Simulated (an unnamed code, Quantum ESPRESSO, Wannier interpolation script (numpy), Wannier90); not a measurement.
## CdAg: intrinsic spin Hall effect

How well does CdAg turn a charge current into a spin current?

Method: PBE, plane waves, spinors with spin–orbit coupling; Wannier interpolation on the unnamed code's states.

**1. Starting point**

The structure is orthorhombic, space group Cmmm (No. 65). The conventional cell has a = 3.361 Å, b = 4.799 Å, c = 4.693 Å, α = 90.00°, β = 90.00°, γ = 90.00°. Cd has 4 Ag at 2.89 Å and 4 Cd at 2.93 Å nearest. Nearest to Ag lie 4 Cd at 2.89 Å and 4 Ag at 2.93 Å. Farther neighbours are not listed.

The cell is taken from the Materials Project. The cell comes from a database of computed structures and need not be a phase that has been made.

**2. Self-consistent run**

Without spin–orbit coupling the spin Hall conductivity of a non-magnetic crystal vanishes, so the run uses two-component states. It also sets the energy scale for the windows of the Wannier step. A path through the zone is solved too, as a test for the model.

Contents of input.yaml:

```yaml
crystal:
  lattice:
    - [1.6806216, -2.39927887, 0.0]
    - [1.6806216, 2.39927887, 0.0]
    - [0.0, 0.0, 4.69335226]
  atoms:
    - { symbol: Cd, position: [0.5, 0.5, 0.5] }
    - { symbol: Ag, position: [0.0, 0.0, 0.0] }
kpoints:
  mp_grid: { grid: [8, 8, 5] }
  band_path:
    path:
      - [0.0, 0.0, 0.0]
      - [-0.5, 0.5, 0.0]
      - [-0.3726643698, 0.6273356302, 0.0]
      - [0.3726643698, 0.3726643698, 0.0]
      - [0.0, 0.0, 0.0]
      - [0.0, 0.0, 0.5]
    npoints: 15
scf:
  occupations: { method: fermi_dirac, width: 0.05 }
  n_extra_bands: 15
  max_iter: 120
hamiltonian:
  xc: pbe
magnetization:
  noncollinear: true
  spin_orbit: true
output:
  write_bands: true
  eigenvalues: true
checkpoint:
  write: ck
```

The run is started by

```sh
> dft run input.yaml --threads 2 --pin off --max-ram 6144MiB --backend cpu --events-out ev --progress --plain --runs-dir out
```

Numbers of over 12 decimals in the logs are rounded to 6 here.

The log of the run:

```text
scf.n_extra_bands = 15 over 39 filled bands (N_el = 39.0): the run solves 54 bands
Engine: dft, aarch64-unknown-linux-gnu
Pseudopotentials: kind: paw_fr
Pseudopotential: Cd, paw_fr, valence charge 20, recommended cutoff 420 eV (normal), Cd.paw#standard-fr
Pseudopotential: Ag, paw_fr, valence charge 19, recommended cutoff 420 eV (normal), Ag.paw#standard-fr
Functional definition: PBE
  parameter kappa = 0.804
  parameter beta = 0.066725
  exchange = pbe_x(kappa = kappa, mu = beta*pi^2/3)
  correlation = pbe_c(beta = beta)
non-collinear run that drives no moment, with spin-orbit: no starting moment large enough to seed its density (crystal.atoms[].spin), no starting occupations that ask for one, no magnetisation constraint and no magnetic field, so the semilocal B_xc is pinned to zero
Crystal: 2 atoms, lattice volume = 37.850 Å³
Basis set: ecut = 420 eV, 739 PW (Γ)
Bands: 54, of which v1, the nominal top of the filled ones, is band 39 counted from 1 (38 counted from 0)
Symmetry: 8 space group operations + 8 with time reversal
Magnetic group: BNS 65.482 (UNI 580), of the structure as read, at distance tolerance 3.4e-5 Å
k-points: 63 of 320
Projection manifold: j_resolved (fully-relativistic pseudo-atomic orbitals)
Non-local potential: Cd, projectors of the file, l = 0: 3, l = 1: 4, l = 2: 4, l = 3: 2
Non-local potential: Ag, projectors of the file, l = 0: 3, l = 1: 4, l = 2: 4, l = 3: 2
PAW form: soft (Blöchl's): semilocal exchange-correlation on the pseudo side does not see the compensation charge
PAW one-centre angular grid: Cd, 590 points (default); XC on 64 Gauss nodes
PAW one-centre angular grid: Ag, 590 points (default); XC on 96 Gauss nodes
Initial density: superposition of atomic densities (chi_scale 0.1, normalization cell, long waves kept (reshape's long-wave potential 0.00 eV rms))
Initial wavefunctions: pseudopotential atomic-orbital guess
Functional: x = pbe(κ = 0.804, μ = 0.219515), c = pbe(β = 0.066725)
SCF iter   1: F=—  HF=-15850.810792 eV  |F-HF|=—  |Δ(HF+E_count)|=         —  Δρ=7.99e-2  dr2=3.06e0  dr2_m=0.00e0 (ungated)  ethr=3.10e-3  |M|=0.00e0 ∫|m|=0.00e0 μB  |m|>n=0.0e0 m-floor=0.0e0 τ_xc=0.0e0  β_m=0.30  ⟨swp⟩=7.3  Hψ=8125  notcnv=0  defer=126
preconditioner: auto → Resta (q_TF=auto, 2.742 Å⁻¹)  ε∞=4.6  [insulator: Δε(μ)=0.189 eV  Ē_g=15.182 eV  σ=0.050 eV  W_gap=0.74  n_scr=18 (ndim 8)  ℏωp=28.9 eV  f_vac=0.000  D(μ)=0.34/eV (n_scr^D=0)  ε∞_Penn≈4.6]
spin=Noncollinear: Resta preconditioning applied to the charge; magnetization (m_x, m_y, m_z) channels mix plain (no charge-response kernel on spin).
SCF iter   2: F=—  HF=-15850.234723 eV  |F-HF|=—  |Δ(HF+E_count)|=   5.76e-1  Δρ=3.15e-2  dr2=5.14e-1  dr2_m=0.00e0 (ungated)  ethr=3.10e-3  |M|=0.00e0 ∫|m|=0.00e0 μB  |m|>n=0.0e0 m-floor=0.0e0 τ_xc=0.0e0  β_m=0.39  ⟨swp⟩=2.0  Hψ=2549  notcnv=0  defer=512
SCF iter   3: F=—  HF=-15850.122986 eV  |F-HF|=—  |Δ(HF+E_count)|=   1.12e-1  Δρ=1.24e-2  dr2=4.39e-2  dr2_m=0.00e0 (ungated)  ethr=1.32e-3  |M|=0.00e0 ∫|m|=0.00e0 μB  |m|>n=0.0e0 m-floor=0.0e0 τ_xc=0.0e0  β_m=0.67  ⟨swp⟩=2.0  Hψ=2267  notcnv=0  defer=512
SCF iter   4: F=—  HF=-15850.118909 eV  |F-HF|=—  |Δ(HF+E_count)|=   4.08e-3  Δρ=3.06e-3  dr2=3.71e-3  dr2_m=0.00e0 (ungated)  ethr=1.13e-4  |M|=0.00e0 ∫|m|=0.00e0 μB  |m|>n=0.0e0 m-floor=0.0e0 τ_xc=0.0e0  β_m=0.70  ⟨swp⟩=2.3  Hψ=2344  notcnv=0  defer=512
SCF iter   5: F=—  HF=-15850.118495 eV  |F-HF|=—  |Δ(HF+E_count)|=   4.14e-4  Δρ=9.80e-4  dr2=2.85e-4  dr2_m=0.00e0 (ungated)  ethr=9.50e-6  |M|=0.00e0 ∫|m|=0.00e0 μB  |m|>n=0.0e0 m-floor=0.0e0 τ_xc=0.0e0  β_m=0.81  ⟨swp⟩=2.2  Hψ=2188  notcnv=0  defer=512
SCF iter   6: F=—  HF=-15850.118513 eV  |F-HF|=—  |Δ(HF+E_count)|=   1.73e-5  Δρ=3.14e-4  dr2=4.23e-5  dr2_m=0.00e0 (ungated)  ethr=7.31e-7  |M|=0.00e0 ∫|m|=0.00e0 μB  |m|>n=0.0e0 m-floor=0.0e0 τ_xc=0.0e0  β_m=0.91  ⟨swp⟩=2.2  Hψ=2380  notcnv=0  defer=512
SCF iter   7: F=—  HF=-15850.118513 eV  |F-HF|=—  |Δ(HF+E_count)|=   4.03e-7  Δρ=9.56e-5  dr2=3.75e-6  dr2_m=0.00e0 (ungated)  ethr=1.08e-7  |M|=0.00e0 ∫|m|=0.00e0 μB  |m|>n=0.0e0 m-floor=0.0e0 τ_xc=0.0e0  β_m=0.95  ⟨swp⟩=1.9  Hψ=1759  notcnv=0  defer=512
SCF iter   8: F=-15850.118512 eV  HF=-15850.118512 eV  |F-HF|=1.25e-8  |Δ(HF+E_count)|=   7.38e-7  Δρ=7.56e-6  dr2=2.35e-8  dr2_m=0.00e0 (ungated)  ethr=2.56e-10  |M|=0.00e0 ∫|m|=0.00e0 μB  |m|>n=0.0e0 m-floor=0.0e0 τ_xc=0.0e0  ⟨swp⟩=7.9  Hψ=7223  notcnv=0
SCF 1 converged in 8 iterations: F = -15850.118512 eV  dr2 = 2.35e-8
  greatest PAW one-centre occupation: 1.000 electrons in one spin orbital (limit 2), on the Ag atom at site 1 (counted from 0), in its partial waves of l = 0
NSCF: frozen V_eff on 76 k-points
SCF converged after 8 iterations
Magnetization: |M| = 0.0000 μB,  M = (+0.0000, +0.0000, +0.0000) μB
Absolute magnetization: 0.0000 μB (∫|m|)
  site 0: m = (+0.0000, +0.0000, +0.0000) μB, |m| = 0.0000 μB  (R = 1.19 Å)
  site 1: m = (+0.0000, +0.0000, +0.0000) μB, |m| = 0.0000 μB  (R = 1.19 Å)
Free energy (F): -15850.118512 eV
Harris-Foulkes:  -15850.118512 eV  (|F-HF|=1.25e-8)
Internal energy: -15850.116142 eV  (E = F + TS)
E sigma→0 (E₀):  -15850.117327 eV
Entropy (-TS):   -0.002371 eV (-1.185 meV/atom)
Fermi energy:    16.547121 eV
--- Per-component energies (eV) ---
  E_band       = -622.079729
  E_kinetic    = 1032.167273
  E_local      = -5053.270584  (includes V_loc(G=0)·N_el)
  E_nonlocal   = 108.455144
  E_hartree    = 2347.829232
  E_xc         = -362.473649
  E_vxc        = -457.740211  (∫ρ·V_xc dr)
  E_paw        = -7986.637315  (= ΣΔE_a)
  E_vpaw       = -947.355237  (= ΣTr[D̂ρ^β])
  E_aug_tail   = 0.000327  (compensation charges beyond the density's cutoff)
  E_ewald      = -5936.186570
  E_smearing   = -0.002371  (= −TS)
  E_closure    = -0.000000  (closes the sum)
  Σ components = -15850.118512   (vs F -15850.118512, Δ=0.00e0)
--- Band table (eV; the first three rows and the last of 63) ---
  k-point 0: bands = [... 35 lower, 12.2475, 12.5207, 12.5207, 15.0671, 15.0671, 18.1090, 18.1090, 27.5011, ... 11 higher]
  k-point 1: bands = [... 35 lower, 12.2051, 12.4861, 12.4861, 13.3803, 13.3803, 20.3715, 20.3715, 27.9013, ... 11 higher]
  k-point 2: bands = [... 35 lower, 12.0264, 12.2083, 12.2083, 12.4503, 12.4503, 24.0671, 24.0671, 28.1008, ... 11 higher]
  k-point 62: bands = [... 35 lower, 13.0881, 16.7807, 16.7807, 17.4848, 17.4848, 18.7962, 18.7962, 19.4751, ... 11 higher]
```

Run time: 16 s. Hardware: 2 threads of Arm Neoverse V2, shared host; peak memory 0.52 GiB.

The column dr2 measures how far the density is from self-consistency, as an energy; F and HF (Harris–Foulkes) agree once it is small.

Numbers from this step:

* Fermi energy: 16.55 eV

The run, held to time reversal, converged; its Fermi energy lies at 16.55 eV on this program's zero.

**3. Wannier functions**

The dense sums are done on a tight-binding model made from this coarse mesh. The frozen window covers the Fermi energy, where the model has to be best; the outer window reaches high to give the trial orbitals states to project on.

Trial orbitals: Cd 5s, Cd 5p, Cd 4d, Ag 5s, Ag 5p and Ag 4d (36 spinor functions). The windows are counted from the Fermi energy of the run before: outer to 35.0 eV above it, frozen to 3.0 eV.

input.yaml, the sections that differ from step 2:

```yaml
kpoints:
  mp_grid: { grid: [8, 8, 5] }
checkpoint:
  read: ck
output:
  wannier:
    kmesh: [5, 5, 3]
    projections:
      - { species: Cd, l: s, shell: 5 }
      - { species: Cd, l: p, shell: 5 }
      - { species: Cd, l: d, shell: 4 }
      - { species: Ag, l: s, shell: 5 }
      - { species: Ag, l: p, shell: 5 }
      - { species: Ag, l: d, shell: 4 }
    seedname: w
    disentanglement: { window: [6.26, 51.58], frozen_window: [6.26, 19.55] }
# crystal, scf, hamiltonian, magnetization: as in step 2
```

The log of the run:

```text
Cd: the file doesn't list 5p, so it is added from the neutral free atom; the dataset's partial waves leave at most 1.4e-2 of an orbital's norm unspanned inside its sphere
Ag: the file doesn't list 5p, so it is added from the neutral free atom; the dataset's partial waves leave at most 1.1e-2 of an orbital's norm unspanned inside its sphere
[...]
Crystal: 2 atoms, lattice volume = 37.850 Å³
Basis set: ecut = 420 eV, 739 PW (Γ)
Bands: 54, of which v1, the nominal top of the filled ones, is band 39 counted from 1 (38 counted from 0)
[... 1 set-up line left out ...]
[...]
k-points: 63 of 320
Projection manifold: j_resolved (fully-relativistic pseudo-atomic orbitals)
[...]
Stability of the state it starts from, as read at its close in the noncollinear treatment: not read negative (Ritz values of 1 − χ₀K, real part plus size of imaginary part, from 0.95 to 1.1, by its mixing steps under the symmetry group of the SCF that read it)
[...]
iter 1 solved again at ethr=4.40e-6 eV; its pass at ethr=3.10e-3 eV (dr2=1.72e-3 eV) is discarded
SCF iter   1: F=—  HF=-15850.118509 eV  |F-HF|=—  |Δ(HF+E_count)|=         —  Δρ=7.85e-6  dr2=2.39e-8  dr2_m=0.00e0 (ungated)  ethr=4.40e-6  |M|=0.00e0 ∫|m|=0.00e0 μB  |m|>n=0.0e0 m-floor=0.0e0 τ_xc=0.0e0  β_m=0.30  ⟨swp⟩=2.8  Hψ=11090  notcnv=0
eigensolver tolerance schedule: the retry pair's looser diagonalisation over-reported the residual by 71889.93 of it (diagonalisation noise at an unbounded share of the residual, at the tolerance the schedule requests for it); recorded, not acted on — ethr = c·dr2/N_el stays at c = 1.0e-1
[...]
SCF iter   2: F=—  HF=-15850.118512 eV  |F-HF|=—  |Δ(HF+E_count)|=   3.66e-6  Δρ=4.40e-6  dr2=6.95e-9  dr2_m=0.00e0 (ungated)  ethr=6.12e-11  |M|=0.00e0 ∫|m|=0.00e0 μB  |m|>n=0.0e0 m-floor=0.0e0 τ_xc=0.0e0  β_m=0.44  ⟨swp⟩=5.9  Hψ=6329  notcnv=0
SCF iter   3: F=-15850.118512 eV  HF=-15850.118512 eV  |F-HF|=6.80e-10  |Δ(HF+E_count)|=   1.09e-9  Δρ=2.18e-6  dr2=1.21e-9  dr2_m=0.00e0 (ungated)  ethr=1.78e-11  |M|=0.00e0 ∫|m|=0.00e0 μB  |m|>n=0.0e0 m-floor=0.0e0 τ_xc=0.0e0  ⟨swp⟩=1.0  Hψ=3684  notcnv=0
SCF 1 converged in 3 iterations: F = -15850.118512 eV  dr2 = 1.21e-9
[...]
NSCF: frozen V_eff on 21 k-points
the Wannier pass solved 21 of the 75 points of its mesh, and has the states at the others by symmetry: states obtained by the crystal's operations at points that were solved too leave a residual of 5.28e-13 eV (read by the count's bands and the next), within 1.11e-5 eV
[...]
SCF converged after 3 iterations
Magnetization: |M| = 0.0000 μB,  M = (+0.0000, +0.0000, +0.0000) μB
Absolute magnetization: 0.0000 μB (∫|m|)
  site 0: m = (+0.0000, +0.0000, +0.0000) μB, |m| = 0.0000 μB  (R = 1.19 Å)
  site 1: m = (+0.0000, +0.0000, +0.0000) μB, |m| = 0.0000 μB  (R = 1.19 Å)
Free energy (F): -15850.118512 eV
[...]
Internal energy: -15850.116142 eV  (E = F + TS)
E sigma→0 (E₀):  -15850.117327 eV
Entropy (-TS):   -0.002371 eV (-1.185 meV/atom)
Fermi energy:    16.547105 eV
[...]
--- Band table (eV; the first three rows and the last of 63) ---
  k-point 0: bands = [... 35 lower, 12.2474, 12.5206, 12.5206, 15.0671, 15.0671, 18.1090, 18.1090, 27.5011, ... 11 higher]
  k-point 1: bands = [... 35 lower, 12.2050, 12.4860, 12.4860, 13.3803, 13.3803, 20.3715, 20.3715, 27.9013, ... 11 higher]
  k-point 2: bands = [... 35 lower, 12.0263, 12.2082, 12.2082, 12.4501, 12.4501, 24.0671, 24.0671, 28.1008, ... 11 higher]
  k-point 62: bands = [... 35 lower, 13.0880, 16.7807, 16.7807, 17.4848, 17.4848, 18.7961, 18.7961, 19.4751, ... 11 higher]
```

Wall time 36 s (2 threads); peak memory 0.74 GiB; 68 s of CPU time.

The run wrote the overlaps, projections and energies for the next step.

**4. Interpolation on dense meshes**

Now the model is summed over the zone. Several meshes show the convergence; the finer ones use the symmetry of the state to skip equivalent points.

A script picks the subspace from the projections, lowers the spread by a short descent, and takes spin and orbital operators from the orthonormalised projections. Pairs of states closer than 0.02 eV are damped in the spin and orbital sums (the key broadening serves the optics alone). Meshes are rounded to multiples of the Wannier mesh, and the results are averaged over the point group, which imposes its zeros and equalities. The tops of the windows are set anew from the energies on the Wannier mesh. 

Contents of berry.in:

```
seed = w
model = projections
fermi_energy = 16.54712
temperature = 300
threads = 2
electrons = 23
meshes = 20 20 12  40 40 24  55 55 33
reduce_mesh = true
outer_window = 6.26 50.10
frozen_window = 6.26 19.55
subspace_iterations = 15
spread_steps = 150
start = atomic
broadening = 0.1
bands_file = bands.tsv
path = 0 0 0  -0.5 0.5 0  -0.37266437 0.62733563 0  0.37266437 0.37266437 0  0 0 0  0 0 0.5
check_window = 1.5
```

The run is started by

```sh
> python berry.py berry.in
```

The log of the run:

```text
Wannier interpolation of Berry-phase quantities

 bands 90, functions 36, k-points 75 (5 5 3), neighbours 8
 states in the outer window: 64 to 72; frozen: 22 to 26
 subspace: Omega_I = 25.7349 A^2 after 15 iterations; least singular value of the projections 1.09e-01; spread descent 28 steps; share on the trial orbitals 0.9914
 total spread 41.7245 A^2
   n      centre (A)                     spread (A^2)
   1    1.6806    0.0000    2.3467     1.7223
   2    1.6806    0.0000    2.3467     1.7223
   3    1.6806    0.0000    2.3467     1.8410
   4    1.6806    0.0000    2.3467     1.8410
   5    1.6806    0.0000    2.3467     1.8918
   6    1.6806    0.0000    2.3467     1.8918
[...]
sums are averaged over 16 operations of the point group (8 with time reversal)
 Fermi level of the model for 23 electrons at 300 K: 16.2473 eV (-300 meV from the typed one)

 bands on the path within 1.5 eV of the Fermi level: miss against the run's own, r.m.s. 68.4 meV, largest 172 meV (294 levels)
 model ready after 12 s

 anomalous Hall conductivity at the Fermi level (S/cm)
   mesh            T = 0: yz          zx          xy    |  T: yz          zx          xy       seconds   points summed
   20   20   12          0.0         0.0         0.0  |         0.0         0.0         0.0       6.1      4800
   40   40   24          0.0         0.0         0.0  |         0.0         0.0         0.0       9.6      7875
   55   55   33          0.0         0.0         0.0  |         0.0         0.0         0.0      19.7     16200
 mesh 20 20 12: spin Hall z:xy x:yz y:zx      44.0      35.6      38.3; orbital    -372.7    -401.4    -101.6; Nernst   0.000   0.000   0.000
 mesh 40 40 24: spin Hall z:xy x:yz y:zx      41.4      37.9      42.3; orbital    -366.5    -396.4     -50.9; Nernst   0.000   0.000   0.000
 mesh 55 55 33: spin Hall z:xy x:yz y:zx      36.5      44.4      53.8; orbital    -377.5    -394.6    -105.8; Nernst   0.000   0.000   0.000
 largest part removed by the averaging on the shifted mesh 20 20 12 (noise of model and mesh): ahc 0, shc 2, ohc 269

 at the Fermi level, T = 300 K: states below 23.003, density of states 0.520 /eV a cell
[...]
plasma energies xx yy zz (eV):    8.534    9.024    8.579
[...]
spin Hall conductivity ((hbar/e) S/cm); rows current, columns field
   x         0.0        0.0        0.0
             0.0        0.0       44.4
             0.0      -47.2        0.0
   y         0.0        0.0      -52.3
             0.0        0.0        0.0
            53.8        0.0        0.0
   z         0.0       36.5        0.0
           -36.8        0.0        0.0
             0.0        0.0        0.0
 orbital (atom-centred) Hall conductivity ((hbar/e) S/cm); rows current, columns field
   x         0.0        0.0        0.0
             0.0        0.0     -394.6
             0.0      277.5        0.0
   y         0.0        0.0      414.3
             0.0        0.0        0.0
          -105.8        0.0        0.0
   z         0.0     -377.5        0.0
           464.4        0.0        0.0
             0.0        0.0        0.0
[...]
done after 47 s
```

Wall time 48 s (2 threads); peak memory 0.42 GiB.

The model misses the run's bands near the Fermi energy by more than 50 meV r.m.s. or 400 meV, so its sums are not taken as properties.

This step gave:

- least singular value of the projections: 0.1089
- miss along the path near the Fermi energy, r.m.s.: 0.06839 eV
- miss along the path near the Fermi energy, largest: 0.1716 eV

**5. Summary of results**

```json
{
 "Hall conductivities": "none obtained"
}
```

**Reading.** No Hall value is taken from this chain: the model missed its limits, as told above.

[Logs and program files are shortened in this print: banners, set-up blocks, solver, clock and traceback lines can be left out without a mark of their own.]

[Logs are printed without paths, hosts, clocks, repeated set-up lines and the standing remarks that a program may print on its own settings, such as how far it seeks lower states.]

[Hosts, paths, dates, database ids (printed as entryN), source tags and the programs' standing remarks are cut or masked in the printed files.]

[Where a cell is said to come from a database of computed structures, the database is the Materials Project.]

[Lattice constants of own cells that a recipe calls measured were typed without a cited source.]

[This study's Quantum ESPRESSO runs used version 7.5.]
